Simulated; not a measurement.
# The (100) face of fcc Ir (8-atom slab): surface electronic structure, part 2 of 3

Aim: the bands that angle-resolved photoemission would see on the (100) face of fcc Ir (8-atom slab), and the vacuum level. Spin–orbit coupling is left out of the bands unless a step names it.

DFT, PBEsol, plane-wave PAW, default files, scalar-relativistic.

So far, work function, upper face (eV): step 2 (relaxing the atoms) 5.67.

## Step 3: Bands by layer

The main run: bands along the zone's path, each state's share in the top and middle regions, the DOS and the planar potential.

The input, input.yaml:

```yaml
crystal:
  lattice:
    - [2.7090675001, 0.0, 0.0]
    - [-2.7090675001, 2.7090675001, 0.0]
    - [0.0, 0.0, 26.4092]
  atoms:
    - { symbol: Ir, position: [1.0, 1.0, 0.7505449029] }
    - { symbol: Ir, position: [1.0, 0.5, 0.6820332136] }
    - { symbol: Ir, position: [1.0, 1.0, 0.6088087012] }
    - { symbol: Ir, position: [1.0, 0.5, 0.536267664] }
    - { symbol: Ir, position: [1.0, 1.0, 0.463732336] }
    - { symbol: Ir, position: [1.0, 0.5, 0.3911912988] }
    - { symbol: Ir, position: [1.0, 1.0, 0.3179667864] }
    - { symbol: Ir, position: [1.0, 0.5, 0.2494550971] }
kpoints:
  mp_grid: { grid: [20, 20, 1] }
scf:
  occupations: { method: fermi_dirac, width: 0.05 }
  n_extra_bands: 8
hamiltonian:
  xc: pbesol
  pseudopotentials: { kind: paw }
output:
  forces: true
  write_potential: true
  volumetric_format: []
  efg: { contact_densities: true }
  dos:
    projected: true
    de: 0.05
    e_range: [-30, 12]
    method: { smearing: { sigma: 0.15, scheme: gaussian } }
  eigenstates:
    kpoints:
      - [0.5, 0.0, 0.0]
      - [0.45833333, 0.0, 0.0]
      - [0.41666667, 0.0, 0.0]
      - [0.375, 0.0, 0.0]
      - [0.33333333, 0.0, 0.0]
      - [0.29166667, 0.0, 0.0]
      # [... 29 more points ...]
      - [0.05555556, 0.05555556, 0.0]
      - [0.02777778, 0.02777778, 0.0]
    e_range: [-8.0, 4.0]
    unfold:
      supercell_matrix: [[1, 0, 0], [0, 1, 0], [0, 0, 1]]
      layers:
        axis: 3
        edges: [0.097993, 0.354579, 0.394876, 0.605124, 0.645421, 0.902007]
```

Run with:

```console
$ dft run input.yaml --threads 4 --pin off --max-ram 12288MiB --backend cpu --events-out ev --progress --plain --runs-dir out
```

Numbers of over 12 decimals in the logs are rounded to 6 here.

Output:

```text
[...]
Ir: output.efg is read without spin–orbit coupling, which moves field gradients at and beside such atoms by some per cent and up to a factor of two; PAW files take it under magnetization.noncollinear and magnetization.spin_orbit
[...]
Crystal: 8 atoms, lattice volume = 193.818 Å³
Basis set: ecut = 420 eV, 3861 PW (Γ), exchange–correlation on 40×54×360 points (8 copies of the dense FFT grid, shifted against one another)
Bands: 76, of which v1, the nominal top of the filled ones, is band 68 counted from 1 (67 counted from 0)
Symmetry: 16 space group operations
[...]
k-points: 66 of 400
[...]
SCF iter   1: F=—  HF=-94389.425399 eV  |F-HF|=—  |Δ(HF+E_count)|=         —  Δρ=1.49e-2  dr2=1.04e1  ethr=1.77e-3  ⟨swp⟩=7.0  Hψ=20759  notcnv=0
[...]
SCF iter   9: F=-94389.273760 eV  HF=-94389.273760 eV  |F-HF|=7.86e-10  |Δ(HF+E_count)|=   2.65e-7  Δρ=2.11e-6  dr2=2.32e-8  ethr=7.35e-11  ⟨swp⟩=13.8  Hψ=44243  notcnv=0
SCF 1 converged in 9 iterations: F = -94389.273760 eV  dr2 = 2.32e-8
[...]
NSCF: frozen V_eff on 37 k-points
[...]
SCF converged after 9 iterations
Free energy (F): -94389.273760 eV
[...]
Internal energy: -94389.206036 eV  (E = F + TS)
E sigma→0 (E₀):  -94389.239898 eV
Entropy (-TS):   -0.067725 eV (-8.466 meV/atom)
Fermi energy:    12.586877 eV
[...]
--- Forces (eV/Å), atoms counted from 1 ---
  atom   1  Ir     0.00000000     0.00000000    -0.01424972
  atom   2  Ir     0.00000000    -0.00000000     0.03289945
  atom   3  Ir     0.00000000     0.00000000    -0.02168018
  atom   4  Ir     0.00000000     0.00000000    -0.06907526
  atom   5  Ir     0.00000000     0.00000000     0.06907526
  atom   6  Ir     0.00000000     0.00000000     0.02168018
  atom   7  Ir     0.00000000     0.00000000    -0.03289945
  atom   8  Ir     0.00000000     0.00000000     0.01424972
  max |Σ_I F_I| component: 2.43e-17 eV/Å
--- PAW observables at the nuclei: V_zz in 10²¹ V/m², potentials from the cell's mean, atoms counted from 1 ---
  atom   1  Ir V_zz =   +15.548161   η = 0.0000   by run symmetry: allowed
            electrostatic potential = -15783.187014 V   contact ρ = 11152118.147738 e/Å³
  atom   2  Ir V_zz =    -4.365510   η = 0.0000   by run symmetry: allowed
            electrostatic potential = -15782.470779 V   contact ρ = 11152115.349583 e/Å³
  atom   3  Ir V_zz =    +1.360205   η = 0.0000   by run symmetry: allowed
            electrostatic potential = -15782.635236 V   contact ρ = 11152102.437846 e/Å³
  atom   4  Ir V_zz =    +0.309614   η = 0.0000   by run symmetry: allowed
            electrostatic potential = -15782.583643 V   contact ρ = 11152103.911193 e/Å³
  atom   5  Ir V_zz =    +0.309614   η = 0.0000   by run symmetry: allowed
            electrostatic potential = -15782.583643 V   contact ρ = 11152103.911193 e/Å³
  atom   6  Ir V_zz =    +1.360205   η = 0.0000   by run symmetry: allowed
            electrostatic potential = -15782.635236 V   contact ρ = 11152102.437846 e/Å³
  atom   7  Ir V_zz =    -4.365510   η = 0.0000   by run symmetry: allowed
            electrostatic potential = -15782.470779 V   contact ρ = 11152115.349583 e/Å³
  atom   8  Ir V_zz =   +15.548161   η = 0.0000   by run symmetry: allowed
            electrostatic potential = -15783.187014 V   contact ρ = 11152118.147738 e/Å³
--- Band table (eV; the first three rows and the last of 66) ---
  k-point 0: bands = [... 64 lower, 11.5613, 11.5816, 11.8482, 12.1998, 12.3020, 12.6174, 12.6174, 12.8155, ... 4 higher]
  k-point 1: bands = [... 64 lower, 11.6242, 11.7011, 11.8276, 11.8307, 12.3782, 12.3860, 12.9024, 12.9652, ... 4 higher]
  k-point 2: bands = [... 64 lower, 11.4257, 11.5753, 11.6852, 11.9050, 12.1991, 12.3680, 12.4010, 12.7027, ... 4 higher]
  k-point 65: bands = [... 64 lower, 13.9908, 13.9908, 14.1136, 14.1136, 14.1666, 14.1666, 14.7488, 14.7488, ... 4 higher]
```

It took 29 s on 4 threads of Arm Neoverse V1, shared host; peak memory 1.1 GiB; 1.9 min of CPU time.

Reading the cycles: dr2 is the Hartree energy of the density residual (eV), the measure of convergence; HF is the Harris–Foulkes estimate of the energy, which meets the free energy F at convergence.

This step gave:

```yaml
free_energy: -94389.2738 eV
energy_at_zero_smearing: -94389.2399 eV
smearing_term_ts: 0.06772 eV
zero_of_energy: Fermi level
share_of_occupied_states_in_no_projected_shell: 0.0215 of the occupied states in the window
dos_at_the_fermi_level: 8.090 states/eV/cell
work_function_upper_face: 5.679 eV
work_function_lower_face: 5.679 eV
```

A(k,E), total over k along the path and E. Zero: Fermi level.

Values in eV⁻¹, 12 rows by 16 columns, each cell a mean:
```
6.1 4.4 2.5 4.2 4.5 3.6 5.1 4.3 5.0 4.3 4.5 3.6 4.2 4.5 3.6 5.1
3.9 5.3 3.8 4.8 4.6 4.3 3.6 3.7 3.7 4.7 3.3 4.2 4.7 4.6 4.3 3.6
3.7 6.6 4.5 6.4 6.9 5.0 3.1 3.2 3.7 5.7 2.9 4.5 6.4 6.9 5.0 3.1
2.8 5.4 6.2 5.6 5.4 4.1 2.8 2.6 4.7 5.4 3.8 4.5 5.7 5.4 4.1 2.8
2.0 2.4 6.7 4.3 4.1 4.6 4.4 4.3 4.4 2.0 5.3 5.3 4.2 4.1 4.6 4.4
1.2 2.1 4.5 5.6 5.1 7.4 6.9 6.1 3.4 3.1 3.2 6.0 5.7 5.1 7.4 6.9
2.1 3.0 4.0 5.8 5.8 7.5 8.9 7.5 4.9 3.4 5.5 5.4 5.9 5.8 7.5 8.9
1.3 3.9 4.2 2.7 2.5 4.2 5.9 7.1 4.9 2.9 3.9 5.5 2.8 2.5 4.2 5.9
3.0 4.7 6.8 2.0 1.7 2.6 2.0 2.5 5.0 4.5 4.9 4.7 2.0 1.7 2.6 2.0
4.4 6.4 5.6 2.2 1.8 2.2 2.0 2.4 5.0 5.9 4.6 4.2 2.2 1.8 2.2 2.0
5.6 5.5 2.8 4.1 3.3 3.5 2.2 2.3 4.9 6.7 5.9 3.1 4.0 3.3 3.5 2.2
5.6 2.8 1.5 3.6 4.2 2.4 2.7 3.4 3.0 2.5 2.7 2.2 3.5 4.2 2.4 2.7
```
Columns: k along the path (Å⁻¹) from 0 to 6.55 (not evenly spaced); rows upwards: E (eV) from -7.7 to 0.772.

A(k,E), top over k along the path and E. Zero: Fermi level.

Ten even steps from '0' (0.19 eV⁻¹) to '9' (2.49 eV⁻¹), each cell a mean:
```
663223444336664433334335443366
575323445335333333213334453353
265234443344343234432444433433
449326434452333557454454344523
337645666642323368324456666422
226964767722102269532457676221
012865544623112364633355455231
001665554543333441464444545433
210263222374334620157642223743
011056343378445411115753434774
001128645699987311222485457999
102145756868996332344567567689
112442343235776442124323432457
002532122233555432124422222335
013432100122224443334431001222
234472000121002544445310001210
244572000110001444454320001100
656645101111222366544431011112
446425311323211366653352113332
554112534532112334553135345311
442101366211222312222114652112
320010121001223000001101210022
```
Columns: k along the path (Å⁻¹) from 0 to 6.55 (not evenly spaced); rows upwards: E (eV) from -7.7 to 0.772.

A(k,E), middle over k along the path and E. Zero: Fermi level.

Ten even steps from '_' (0.27 eV⁻¹) to '@' (4.34 eV⁻¹), each cell a mean:
```
==++::..__....::::..::--::::--++--::==++==::..::::::..::--::
::--==......::----::::--....::------::..==::..::----::::--..
..::--::::::--==--::::::::::....----....::::::--==--::--::::
::::==::..----------::..::::....::--......::----------::..::
::::----::====++++==--..::::..__::--..__..::--==++++==--..::
--==--++--::====++++......____..----::....----====++++......
..::::++++::==------::........::----::..::--====------::....
____..==**++++==--::::::------::--..--::::::--====--::::----
........++--::--::::::----::----..__..------::::--::::::--::
____..__..==--==------==::::==--..::..::--==--::==------==::
____......==++--==++##++======--..::--::::--**++--==**##++==
..__....::==**==++##@@@@++++==----..==**====++**==++##@@%%++
......--::::::------++**%%%%++==--::::--++==--::------++##%%
____..------::....--==--##%%**==::..__..==**--::..::--====##
____::====--........----====++----::..::--====......::--====
::::--==##::..........::____::==----::--====::........::::__
..::--++++::______....______..----==--------..______....____
::--==++==::..........__......--==++==----::::..........__..
::--++++----..__....__........::**++==--::::::..__....__....
++++++::..--::....::..........--==++####::..--::............
++++--..__::::::::::::....::::==::--====--..::::::::::::....
====::..____::::::::........--::....____::....::::::::......
```
Columns: k along the path (Å⁻¹) from 0 to 6.55 (not evenly spaced); rows upwards: E (eV) from -7.7 to 0.772.

Peaks of A(k,E) at the labelled points: for each region the eleven nearest the zero at most, each over 6 % of that point's highest, and the highest may be left out; weight and spread sum the levels within three half widths or 0.3 eV, so near peaks share levels. Peaks of the spectral function, the first 40 of 134 rows:

```csv
point,weight on,E (eV),A (1/eV),weight near the peak,rms spread of levels (eV)
"(½,0)",total,-5.16,3.801,2,0
"(½,0)",total,-3.86,3.509,2,0
"(½,0)",total,-2.4,3.598,2,0
"(½,0)",total,-1.44,4.012,4,0.295
"(½,0)",total,-0.82,4.924,4,0.15
"(½,0)",total,-0.58,4.888,4,0.15
"(½,0)",total,0.32,4.818,6,0.228
"(½,0)",top,-5.16,0.914,0.462,0
"(½,0)",top,-3.86,0.794,0.446,0
"(½,0)",top,-2.4,0.962,0.546,0
"(½,0)",top,-1.42,0.682,0.866,0.276
"(½,0)",top,-0.82,1.403,1.196,0.15
"(½,0)",top,-0.58,1.437,1.196,0.15
"(½,0)",top,0.3,1.551,1.645,0.24
"(½,0)",middle,-7.3,3.007,4.209,0.402
"(½,0)",middle,-6.84,2.914,3.1,0.249
"(½,0)",middle,-6.18,1.682,1.006,0.121
"(½,0)",middle,-5.16,1.568,0.869,0
"(½,0)",middle,-3.86,1.239,0.704,0
"(½,0)",middle,-2.4,1.244,0.679,0
"(½,0)",middle,-1.44,1.895,1.675,0.288
"(½,0)",middle,-0.82,1.615,1.227,0.15
Γ,total,-6.08,2.235,1,0
Γ,total,-5.3,2.209,1,0
Γ,total,-4.58,2.632,2,0.253
Γ,total,-3.84,6.522,6,0.219
Γ,total,-3.52,5.508,8,0.41
Γ,total,-2.9,6.478,6,0.316
Γ,total,-2.02,6.991,4,0.064
Γ,total,-1.06,8.763,7,0.186
Γ,total,-0.32,5.184,6,0.322
Γ,total,0.04,5.639,5,0.226
Γ,top,-6.08,0.469,0.188,0
Γ,top,-5.3,0.394,0.152,0
Γ,top,-4.56,0.644,0.649,0.244
Γ,top,-3.9,1.376,1.488,0.253
Γ,top,-3.5,1.414,2.102,0.441
Γ,top,-2.92,1.614,1.501,0.303
Γ,top,-2.02,1.706,0.97,0.063
Γ,top,-1.06,2.109,1.845,0.208
```

The DOS has structure finer than the step of the table below, so its rows give means over 0.5 eV, whole bins alone (the curve runs from -12.8 to 0.475 eV). Peaks (eV: height): total -6.72: 10.1, -6.12: 9.94, -5.22: 10.0, -3.52: 14.0; Ir 5d -6.12: 8.80, -5.22: 9.42, -3.52: 13.0; Ir 6s -7.72: 1.88, -7.12: 1.90, -3.83: 0.764; Ir 6p* -3.83: 0.420, -2.62: 0.377, -2.02: 0.383, -0.62: 0.335.

* holds the states left over by the projection beside any projected weight of its own. Table of DOS by E, zero at the Fermi level; means over each step; values in states/eV/cell:

```csv
E (eV),total,Ir 5d,Ir 6s,Ir 6p*
-12.0,0,0,0,0
-11.5,6.1e-4,0,6.1e-4,2.5e-6
-11.0,0.117,2.1e-4,0.116,6.7e-4
-10.5,0.313,0.00234,0.307,0.00331
-10.0,0.486,0.00982,0.469,0.00737
-9.5,0.670,0.0311,0.626,0.0130
-9.0,0.891,0.0791,0.793,0.0193
-8.5,1.28,0.257,0.996,0.0270
-8.0,3.22,1.61,1.56,0.0441
-7.5,5.73,3.91,1.76,0.0657
-7.0,8.73,6.94,1.70,0.0965
-6.5,8.86,7.65,1.10,0.115
-6.0,8.22,7.38,0.693,0.152
-5.5,7.16,6.71,0.263,0.187
-5.0,8.62,8.08,0.322,0.219
-4.5,8.49,7.80,0.462,0.222
-4.0,10.8,9.77,0.668,0.360
-3.5,12.9,11.9,0.632,0.365
-3.0,8.99,8.29,0.413,0.292
-2.5,8.71,8.00,0.397,0.318
-2.0,9.16,8.39,0.464,0.306
-1.5,8.91,8.23,0.424,0.253
-1.0,9.10,8.38,0.418,0.299
-0.5,8.70,7.95,0.463,0.286
0.0,8.13,7.55,0.400,0.186
```

This run's widths, added to any smearing of the DOS itself: Gaussian 0.6 eV, Lorentzian 0.2 eV plus 0.03 an eV of depth. Table of intensity by binding energy, zero at the Fermi level; values in % of the maximum within 13 eV:

```csv
binding energy (eV),21.2 eV,60 eV,400 eV,1486.7 eV,5950 eV
-1.0,2.98,3.12,2.98,2.95,2.94
-0.5,8.24,8.71,8.24,8.14,8.12
0.0,38.5,40.9,38.5,38.0,37.8
0.5,71.9,77.0,71.8,70.7,70.4
1.0,80.2,85.3,79.9,78.9,78.6
1.5,80.7,84.5,80.5,79.7,79.4
2.0,80.3,84.1,80.2,79.5,79.2
2.5,80.6,85.6,80.4,79.5,79.1
3.0,87.0,90.6,86.7,86.1,85.7
3.5,99.5,99.8,99.5,99.4,99.3
4.0,90.9,89.2,91.1,91.3,91.5
4.5,77.5,75.5,77.6,77.9,78.0
5.0,73.9,72.6,73.8,74.1,74.0
5.5,68.1,67.6,68.2,68.2,68.2
6.0,67.2,66.5,68.2,67.8,68.4
6.5,67.5,65.9,69.5,68.7,70.2
7.0,57.4,54.6,60.5,59.5,61.9
7.5,37.6,34.9,41.2,39.9,42.8
8.0,19.6,18.0,22.9,21.5,24.3
8.5,8.42,7.79,11.0,9.79,12.0
9.0,4.13,3.87,6.17,5.14,6.84
9.5,2.51,2.37,4.12,3.30,4.63
10.0,1.71,1.63,2.91,2.30,3.29
10.5,1.26,1.20,2.06,1.65,2.32
11.0,0.968,0.933,1.39,1.18,1.53
11.5,-,0.756,0.955,0.867,1.01
12.0,-,0.632,0.739,0.695,0.770
12.5,-,0.540,0.612,0.583,0.633
```

Maxima picked by a test of local sharpness, so broad peaks and shoulders can be missing; peaks within 0.45 eV of a curve's cut are left out. Valence peaks, by row:

```csv
photon energy (eV),binding energy (eV),height (% of the maximum within 13 eV),main shell,its share (%)
21.2,6.3,68.34,Ir 5d,99.57
21.2,3.55,100,Ir 5d,99.57
21.2,1.25,80.94,Ir 5d,99.58
60,6.25,67.27,Ir 5d,99.77
60,3.55,100,Ir 5d,99.86
60,1.15,85.58,Ir 5d,99.86
400,6.35,69.93,Ir 5d,95.74
400,3.6,100,Ir 5d,98.03
400,1.25,80.72,Ir 5d,98.17
1487,6.3,69.27,Ir 5d,97.92
1487,3.6,100,Ir 5d,98.95
5950,6.4,70.5,Ir 5d,94.53
5950,3.6,100,Ir 5d,97.41
```

(Continued in part 3 of 3.)

[Logs are printed without paths, hosts, clocks, repeated set-up lines and the standing remarks that a program may print on its own settings, such as how far it seeks lower states.]

[Hosts, paths, dates, database ids (printed as entryN), source tags and the programs' standing remarks are cut or masked in the printed files.]

[Maps of the electrostatic potential energy from the program leave out the sawtooth potential of an applied field or a dipole correction, so their vacuum need not be flat; work functions include it.]
